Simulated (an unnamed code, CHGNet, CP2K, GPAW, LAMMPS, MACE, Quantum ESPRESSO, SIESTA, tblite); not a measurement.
## Running free surface of ionic liquid ethylammonium methanesulfonate at 400 K (95 atoms) with Quantum ESPRESSO

How do the settings of Quantum ESPRESSO change the result for free surface of ionic liquid ethylammonium methanesulfonate at 400 K (95 atoms)? A plane-wave run serves as the yardstick.

Calculated with Quantum ESPRESSO 7.5; the method is named at each step.

### 1. The structure

The cell holds 95 atoms: 15 C, 5 N, 55 H, 5 S and 15 O. Its edges and angles: a = 8.964 Å, b = 8.964 Å, c = 21.783 Å, α = 90.0°, β = 90.0°, γ = 90.0°. 5 ethylammonium, 5 methanesulfonate placed at random, at 1.24 g/cm³, as a film with 10 Å of vacuum; overlaps pushed apart, then 10 ps at 440 K with MMFF94 bonds, angles, torsions, charges and radii (Halgren, J. Comput. Chem. 17, 490 (1996)) in harmonic and 12-6 forms; charges of ions scaled by 0.8. Snapshot after 30 ps at 400 K and fixed volume. Vacuum lies along c.

The yardstick, on the same geometry:

- method: Kohn-Sham DFT, PBE, PAW, plane waves (unnamed code); cutoff 420 eV, Γ point, fermi-dirac smearing of 0.05 eV; PAW set soft_2
- r.m.s. force component: 1.199 eV/Å
- longest force: 6.798 eV/Å
- gap (highest filled to lowest empty level): 4.432 eV
- SCF cycles: 9
- time: 14 s on 4 threads of Arm Neoverse V2, shared host
- CPU time: 54 s

### 2. PBE, sssp-1.3.0-efficiency, 60/480 Ry

Method: Kohn-Sham DFT, PBE, SSSP efficiency 1.3.0 pseudopotentials, plane waves.

pw.in

```
&control
  calculation = 'scf'
  pseudo_dir = './pseudo'
  outdir = './tmp'
  disk_io = 'none'
  tprnfor = .true.
/
&system
  ibrav = 0
  nat = 95
  ntyp = 5
  ecutwfc = 60
  ecutrho = 480
  nosym = .true.
  occupations = 'smearing'
  smearing = 'fd'
  degauss = 0.003675
/
&electrons
  conv_thr = 4.8e-07
  electron_maxstep = 100
  mixing_beta = 0.4
  mixing_mode = 'local-TF'
  diagonalization = 'david'
/
ATOMIC_SPECIES
C 12.011 C.upf
N 14.007 N.upf
H 1.008 H.upf
S 32.060 S.upf
O 15.999 O.upf
CELL_PARAMETERS angstrom
8.96413 0.00000 0.00000
0.00000 8.96413 0.00000
0.00000 0.00000 21.78341
ATOMIC_POSITIONS crystal
C 0.93529 0.00427 0.88490
C 0.81493 0.98161 0.93389
N 0.86473 0.04589 0.99337
H 0.03021 0.94622 0.90124
H 0.89445 0.95273 0.84392
H 0.96616 0.12735 0.88111
H 0.79217 0.86674 0.94762
H 0.70470 0.02968 0.92400
H 0.97595 0.03089 0.00227
H 0.80554 0.00600 0.02985
H 0.84743 0.15763 0.99064
C 0.47130 0.49071 0.00643
C 0.41700 0.34520 0.03515
N 0.26881 0.36127 0.05993
H 0.56929 0.46825 0.97821
H 0.37794 0.52866 0.97912
H 0.49149 0.57322 0.04616
H 0.48199 0.32413 0.07633
H 0.42149 0.25780 0.99682
H 0.19796 0.42852 0.03293
H 0.26141 0.41262 0.10303
H 0.20817 0.26458 0.06172
C 0.61729 0.32992 0.39732
C 0.63535 0.27110 0.33352
N 0.55001 0.37198 0.29062
H 0.65491 0.44269 0.39919
H 0.50301 0.33024 0.41799
H 0.68667 0.25864 0.42423
H 0.60544 0.16208 0.33404
H 0.75625 0.28281 0.32018
H 0.43433 0.35141 0.29473
H 0.56998 0.35651 0.24271
H 0.56985 0.48405 0.30367
C 0.68430 0.73945 0.11522
C 0.58924 0.67574 0.16608
N 0.49995 0.80838 0.19313
H 0.77880 0.80804 0.12706
H 0.74339 0.65444 0.09392
H 0.62509 0.79460 0.07784
H 0.65622 0.63834 0.20640
H 0.51186 0.59064 0.15057
H 0.44106 0.77922 0.23521
H 0.42835 0.85520 0.16078
H 0.58191 0.88641 0.20752
C 0.21746 0.01172 0.31638
C 0.14117 0.05745 0.25313
N 0.06626 0.92477 0.23087
H 0.29559 0.92194 0.30660
H 0.27345 0.09461 0.34049
H 0.13026 0.96701 0.34705
H 0.21781 0.09614 0.22387
H 0.05210 0.14493 0.25905
H 0.01861 0.95774 0.18996
H 0.97221 0.90392 0.25580
H 0.12907 0.82339 0.22584
C 0.15930 0.78654 0.02824
[... 35 atom lines left out ...]
O 0.53215 0.84170 0.34040
H 0.71617 0.79088 0.44991
H 0.88112 0.80614 0.40655
H 0.75232 0.95321 0.41334
K_POINTS gamma
```

On the command line:

```console
OMP_NUM_THREADS=1 mpirun -np 4 pw.x -in pw.in > output.txt
```

Log:

```text
Program PWSCF
     gamma-point specific algorithms are used
     one sub-group per band group will be used
     scalapack distributed-memory algorithm (size of sub-group:  2*  2 procs)
     Parallelization info
     sticks:   dense  smooth     PW     G-vecs:    dense   smooth      PW
     Min        2739    1367    340               524392   185401   23156
     Max        2742    1370    344               524402   185408   23169
     Sum       10961    5473   1369              2097583   741619   92645
     bravais-lattice index     =            0
     lattice parameter (alat)  =      16.9398  a.u.
     unit-cell volume          =   11812.4167 (a.u.)^3
     number of atoms/cell      =           95
     number of atomic types    =            5
     number of electrons       =       260.00
     number of Kohn-Sham states=          156
     kinetic-energy cutoff     =      60.0000  Ry
     charge density cutoff     =     480.0000  Ry
     scf convergence threshold =      4.8E-07
     mixing beta               =       0.4000
     number of iterations used =            8  local-TF  mixing
     Exchange-correlation= SLA  PW   PBX  PBC
                           (   1   4   3   4   0   0   0)
     crystal axes: (cart. coord. in units of alat)
               a(1) = (   1.000000   0.000000   0.000000 )
               a(2) = (   0.000000   1.000000   0.000000 )
               a(3) = (   0.000000   0.000000   2.430064 )
     reciprocal axes: (cart. coord. in units 2 pi/alat)
               b(1) = (  1.000000  0.000000  0.000000 )
               b(2) = (  0.000000  1.000000  0.000000 )
               b(3) = (  0.000000  0.000000  0.411512 )
     PseudoPot. # 1 for C :
     Pseudo is Projector augmented-wave + core cor, Zval =  4.0
     PseudoPot. # 2 for N :
     Pseudo is Ultrasoft + core correction, Zval =  5.0
     PseudoPot. # 3 for H :
     Pseudo is Ultrasoft, Zval =  1.0
     PseudoPot. # 4 for S :
     Pseudo is Ultrasoft + core correction, Zval =  6.0
     PseudoPot. # 5 for O :
     Pseudo is Projector augmented-wave + core cor, Zval =  6.0
     atomic species   valence    mass     pseudopotential
     C                 4.00    12.01100     C ( 1.00)
     N                 5.00    14.00700     N ( 1.00)
     H                 1.00     1.00800     H ( 1.00)
     S                 6.00    32.06000     S ( 1.00)
     O                 6.00    15.99900     O ( 1.00)
     No symmetry found
   Cartesian axes
     number of k points=     1  Fermi-Dirac smearing, width (Ry)=  0.0037
                       cart. coord. in units 2pi/alat
        k(    1) = (   0.0000000   0.0000000   0.0000000), wk =   2.0000000
     Dense  grid:  1048792 G-vectors     FFT dimensions: ( 120, 120, 288)
     Smooth grid:   370810 G-vectors     FFT dimensions: (  90,  90, 216)
     Initial potential from superposition of free atoms
     starting charge     259.9986, renormalised to     260.0000
     negative rho (up, down):  2.171E-04 0.000E+00
     Starting wfcs are  215 randomized atomic wfcs
     Self-consistent Calculation
     iteration #  1     ecut=    60.00 Ry     beta= 0.40
     negative rho (up, down):  8.252E-08 0.000E+00
     total energy              =   -1188.86933980 Ry
     estimated scf accuracy    <      12.92673391 Ry
     iteration #  2     ecut=    60.00 Ry     beta= 0.40
     total energy              =   -1187.59511913 Ry
     estimated scf accuracy    <       4.70210567 Ry
     iteration #  3     ecut=    60.00 Ry     beta= 0.40
     total energy              =   -1188.22096851 Ry
     estimated scf accuracy    <       0.59442065 Ry
     iteration #  4     ecut=    60.00 Ry     beta= 0.40
     total energy              =   -1188.21210138 Ry
     estimated scf accuracy    <       0.18599527 Ry
     iteration #  5     ecut=    60.00 Ry     beta= 0.40
     total energy              =   -1188.21838947 Ry
     estimated scf accuracy    <       0.06895190 Ry
     iteration #  6     ecut=    60.00 Ry     beta= 0.40
     negative rho (up, down):  2.153E-06 0.000E+00
     total energy              =   -1188.21697035 Ry
     estimated scf accuracy    <       0.04025245 Ry
[...]
negative rho (up, down):  7.258E-03 0.000E+00
[...]
negative rho (up, down):  2.401E-02 0.000E+00
[...]
negative rho (up, down):  9.468E-03 0.000E+00
[...]
c_bands:  1 eigenvalues not converged
[...]
total energy              =   -1188.20990888 Ry
[...]
iteration # 24     ecut=    60.00 Ry     beta= 0.40
[...]
total energy              =   -1188.20990910 Ry
     estimated scf accuracy    <       0.00000135 Ry
     iteration # 25     ecut=    60.00 Ry     beta= 0.40
     negative rho (up, down):  6.541E-04 0.000E+00
     total energy              =   -1188.20990967 Ry
     estimated scf accuracy    <       0.00000076 Ry
     iteration # 26     ecut=    60.00 Ry     beta= 0.40
     negative rho (up, down):  7.805E-04 0.000E+00
     End of self-consistent calculation
          k = 0.0000 0.0000 0.0000 ( 46323 PWs)   bands (ev):
   -25.7511 -25.6356 -25.1848 -25.1385 -24.7088 -22.4035 -22.2484 -22.1431
   -21.8109 -21.6357 -21.5816 -21.5519 -21.4034 -21.3144 -21.2709 -21.1663
   -21.0483 -20.9645 -20.8564 -20.4726 -16.2245 -15.9193 -15.9021 -15.7252
   -15.4392 -15.0789 -15.0749 -14.9682 -14.8495 -14.7565 -13.2547 -12.9205
   -12.8308 -12.5674 -12.4547 -11.7718 -11.6381 -11.4926 -11.1707 -11.0399
   -10.9962 -10.8657 -10.6680 -10.6036 -10.5751 -10.3514 -10.2670 -10.1585
[...]
-2.7716  -2.5948   1.8306   2.0947   2.4600   2.9079   3.0937   3.3137
     3.3852   3.5090   3.5853   3.6283   3.6953   3.7220   3.7487   3.7744
     3.9040   3.9309   3.9724   4.0946   4.0972   4.1301   4.2233   4.2470
     4.2846   4.3386   4.4763   4.5629
     the Fermi energy is    -0.8084 ev
!    total energy              =   -1188.20990955 Ry
     estimated scf accuracy    <       0.00000026 Ry
     smearing contrib. (-TS)   =      -0.00000000 Ry
     internal energy E=F+TS    =   -1188.20990955 Ry
     The total energy is F=E-TS. E is the sum of the following terms:
     one-electron contribution =   -5793.99744715 Ry
     hartree contribution      =    2965.68835355 Ry
     xc contribution           =    -292.81327387 Ry
     ewald contribution        =    2168.14003063 Ry
     one-center paw contrib.   =    -235.22757272 Ry
     convergence has been achieved in  26 iterations
     negative rho (up, down):  7.805E-04 0.000E+00
     Forces acting on atoms (cartesian axes, Ry/au):
     atom    1 type  1   force =    -0.04156986    0.05852967    0.04336523
     atom    2 type  1   force =    -0.00747397   -0.01102588    0.02515176
     atom    3 type  2   force =    -0.02567752   -0.00738103   -0.01407622
     atom    4 type  3   force =     0.05002328   -0.02687037    0.00497730
     atom    5 type  3   force =     0.00009847   -0.00078559   -0.03998241
     atom    6 type  3   force =    -0.01947763   -0.04807833   -0.00977939
[...]
atom   93 type  3   force =    -0.02111001   -0.03586256    0.01142771
     atom   94 type  3   force =     0.05443800   -0.01400324    0.00183291
     atom   95 type  3   force =     0.00626022    0.00245278   -0.01451788
     Total force =     0.794405     Total SCF correction =     0.000978
     Message from routine punch:
     Nothing written, as per user request (disk_io='none')
```

Banners, paths, timers and routine set-up lines are dropped from the logs unmarked, and long logs keep their key lines alone; longer cuts are marked.

Against the reference:

```yaml
r_m_s_force_component: 1.21 eV/Å
r_m_s_difference_of_force_components: 19.87 meV/Å
longest_difference_of_force_vectors: 95 meV/Å
force_difference_over_r_m_s_force: 1.657 %
slope_of_forces_against_the_reference_s: 1.009
correlation_of_force_components: 0.9999
spacing_of_highest_filled_and_lowest_empty_level: 4.425 eV
gap_difference: -0.0069 eV
```

Length of the force difference by element (eV/Å):

| element | atoms | mean | most |
| --- | --- | --- | --- |
| C | 15 | 0.011 | 0.025 |
| H | 55 | 0.011 | 0.019 |
| N | 5 | 0.017 | 0.022 |
| O | 15 | 0.076 | 0.095 |
| S | 5 | 0.051 | 0.057 |

Levels nearest the highest filled one (eV from it): -1.16, -1.14, -1.08, -1.07, -1.02, -1.00, -0.91, -0.80, -0.79, -0.19, -0.18, 0.00, 4.43, 4.69, 5.05, 5.50, 5.69, 5.91, 5.98, 6.10, 6.18, 6.22, 6.29, 6.32.

Local excerpt of 10 atoms (numbers count through the whole input) about N47, one of the 5 N atoms; x, y, z are measured from there.

| atom | x | y | z | distance (Å) | bonds | Fx | Fy | Fz (eV/Å) |
| --- | --- | --- | --- | --- | --- | --- | --- | --- |
| N47 | 0.00 | 0.00 | 0.00 | 0.00 | 4 | -0.56 | -0.69 | -1.22 |
| H54 | -0.84 | -0.19 | 0.54 | 1.02 | 1 | -0.48 | -0.36 | 0.83 |
| H53 | -0.43 | 0.30 | -0.89 | 1.03 | 1 | 0.09 | -0.60 | -0.72 |
| H55 | 0.56 | -0.91 | -0.11 | 1.07 | 1 | -0.34 | 1.16 | 0.26 |
| C46 | 0.67 | 1.19 | 0.48 | 1.45 | 4 | -1.84 | -0.30 | 5.28 |
| H51 | 1.36 | 1.54 | -0.15 | 2.06 | 1 | 2.69 | 1.15 | -2.80 |
| H52 | -0.13 | 1.97 | 0.61 | 2.07 | 1 | 0.71 | -0.63 | -0.04 |
| C45 | 1.36 | 0.78 | 1.86 | 2.43 | 4 | -1.90 | -1.22 | -1.84 |
| H50 | 0.57 | 0.38 | 2.53 | 2.62 | 1 | 0.09 | 0.01 | -0.06 |
| H48 | 2.06 | -0.03 | 1.65 | 2.64 | 1 | 0.21 | -0.18 | 0.17 |

Forces lie 1.7 % from the reference's.

### 3. PBE+D3(BJ), sssp-1.3.0-efficiency, 60/480 Ry

Method: Kohn-Sham DFT, PBE+D3(BJ), SSSP efficiency 1.3.0 pseudopotentials, plane waves.

pw.in: that of step 2 with these lines changed.

```diff
@@ -17,2 +17,5 @@
   degauss = 0.003675
+  vdw_corr = 'dft-d3'
+  dftd3_version = 4
+  dftd3_threebody = .false.
 /
```

Log:

```text
[banner, memory and clock lines left out]
Program PWSCF
     gamma-point specific algorithms are used
     one sub-group per band group will be used
     bravais-lattice index     =            0
     lattice parameter (alat)  =      16.9398  a.u.
     unit-cell volume          =   11812.4167 (a.u.)^3
     number of atoms/cell      =           95
     number of atomic types    =            5
[... lines left out ...]
     scf convergence threshold =      4.8E-07
[... lines left out ...]
     number of k points=     1  Fermi-Dirac smearing, width (Ry)=  0.0037
[... lines left out ...]
     total energy              =   -1189.21399537 Ry
[... lines left out ...]
     total energy              =   -1187.93977469 Ry
[... lines left out ...]
     total energy              =   -1188.56562407 Ry
[... lines left out ...]
     c_bands:  1 eigenvalues not converged
[... lines left out ...]
     total energy              =   -1188.55456466 Ry
[... lines left out ...]
     total energy              =   -1188.55456523 Ry
     estimated scf accuracy    <       0.00000076 Ry
     iteration # 26     ecut=    60.00 Ry     beta= 0.40
     negative rho (up, down):  7.805E-04 0.000E+00
     End of self-consistent calculation
          k = 0.0000 0.0000 0.0000 ( 46323 PWs)   bands (ev):
   -25.7511 -25.6356 -25.1848 -25.1385 -24.7088 -22.4035 -22.2484 -22.1431
   -21.8109 -21.6357 -21.5816 -21.5519 -21.4034 -21.3144 -21.2709 -21.1663
   -21.0483 -20.9645 -20.8564 -20.4726 -16.2245 -15.9193 -15.9021 -15.7252
[...]
3.3852   3.5090   3.5853   3.6283   3.6953   3.7220   3.7487   3.7744
     3.9040   3.9309   3.9724   4.0946   4.0972   4.1301   4.2233   4.2470
     4.2846   4.3386   4.4763   4.5629
     the Fermi energy is    -0.8084 ev
!    total energy              =   -1188.55456512 Ry
     estimated scf accuracy    <       0.00000026 Ry
     smearing contrib. (-TS)   =      -0.00000000 Ry
     internal energy E=F+TS    =   -1188.55456512 Ry
     The total energy is F=E-TS. E is the sum of the following terms:
     one-electron contribution =   -5793.99744715 Ry
     hartree contribution      =    2965.68835355 Ry
     xc contribution           =    -292.81327387 Ry
     ewald contribution        =    2168.14003063 Ry
     DFT-D3 Dispersion         =      -0.34465556 Ry
     one-center paw contrib.   =    -235.22757272 Ry
     convergence has been achieved in  26 iterations
     negative rho (up, down):  7.805E-04 0.000E+00
     Forces acting on atoms (cartesian axes, Ry/au):
     atom    1 type  1   force =    -0.04152334    0.05861988    0.04444220
     atom    2 type  1   force =    -0.00697726   -0.01102340    0.02610133
     atom    3 type  2   force =    -0.02515465   -0.00718970   -0.01314552
[...]
atom   94 type  3   force =     0.05435103   -0.01401522    0.00131351
     atom   95 type  3   force =     0.00614587    0.00259266   -0.01500323
     Total force =     0.793612     Total SCF correction =     0.000978
     Message from routine punch:
     Nothing written, as per user request (disk_io='none')
```

Against the reference:

| Item | Value |
| --- | --- |
| r.m.s. force component | 1.209 eV/Å |
| r.m.s. difference of force components | 22.8 meV/Å |
| longest difference of force vectors | 110 meV/Å |
| force difference over r.m.s. force | 1.901 % |
| slope of forces against the reference's | 1.008 |
| correlation of force components | 0.9999 |
| gap (highest filled to lowest empty level) | 4.425 eV |
| gap difference | -0.0069 eV |

Against the first run (1.7 %), the force difference from the reference is 1.9 %; the model has changed, so this is no error of the program alone.

The difference per atom is largest on O (0.085 eV/Å on average, against 0.033 on N).

### 4. The ladder

Differences are against the plane-wave reference, forces as r.m.s. over components; share is that over the reference's r.m.s. force, slope the least-squares factor from reference forces to these. Total energies of different programs have different zeros and aren't compared.

| run | Δ force, r.m.s. (meV/Å) | share (%) | slope | Δ gap (eV) | cores | CPU time | memory (GiB) |
| --- | --- | --- | --- | --- | --- | --- | --- |
| reference | - | - | - | - | 4 | 54 s | 1.6 |
| QE PBE, sssp-1.3.0-efficiency, 60/480 Ry | 19.9 | 1.66 | 1.009 | -0.0069 | 4 | - | - |
| QE PBE+D3(BJ), sssp-1.3.0-efficiency, 60/480 Ry | 22.8 | 1.90 | 1.008 | -0.0069 | 4 | - | - |

CPU time is summed over cores on a shared host, where runs went side by side, so it is rough.

### 5. Summary of results

| Property | Result |
| --- | --- |
| nearest in forces | QE PBE, sssp-1.3.0-efficiency, 60/480 Ry, 1.7 % |

**Reading.** PBE on plane waves or a grid with other potentials, cutoffs or grids differs from the reference by 1.7 % (QE PBE, sssp-1.3.0-efficiency, 60/480 Ry) of the r.m.s. force; this holds the reference's own error, so differences of a few per cent don't tell which side is nearer the exact PBE result (QE's 60 Ry are 816 eV, against the reference's 420 eV). Rows with another functional or a dispersion term differ by 1.9 % (QE PBE+D3(BJ), sssp-1.3.0-efficiency, 60/480 Ry), which mixes the change of model with differences of basis and potentials. PBE gaps agree with the reference's 4.43 eV within 0.007 eV. The network of contacts between molecules at the start is that of the classical potential that made the cell, and needn't be the one that DFT or experiment would give. The reference's PBE has no dispersion term, which matters for the binding between molecules or layers. The electronic-structure runs sample only Γ, in a cell whose shortest periodic width is 9 Å.

[Also dropped from logs without a mark: logging warnings of Python, and SIESTA's first energy breakdown and zero terms.]

[Logs are printed without paths, hosts, clocks, repeated set-up lines and the standing remarks that a program may print on its own settings, such as how far it seeks lower states.]

[Hosts, paths, dates, database ids (printed as entryN), source tags and the programs' standing remarks are cut or masked in the printed files.]

[The MMFF94 radii named for the starting cell were scaled by 0.96; in molecules described by MMFF94, hydrogen bound to N, O or S took a small fixed 12-6 site in their place.]
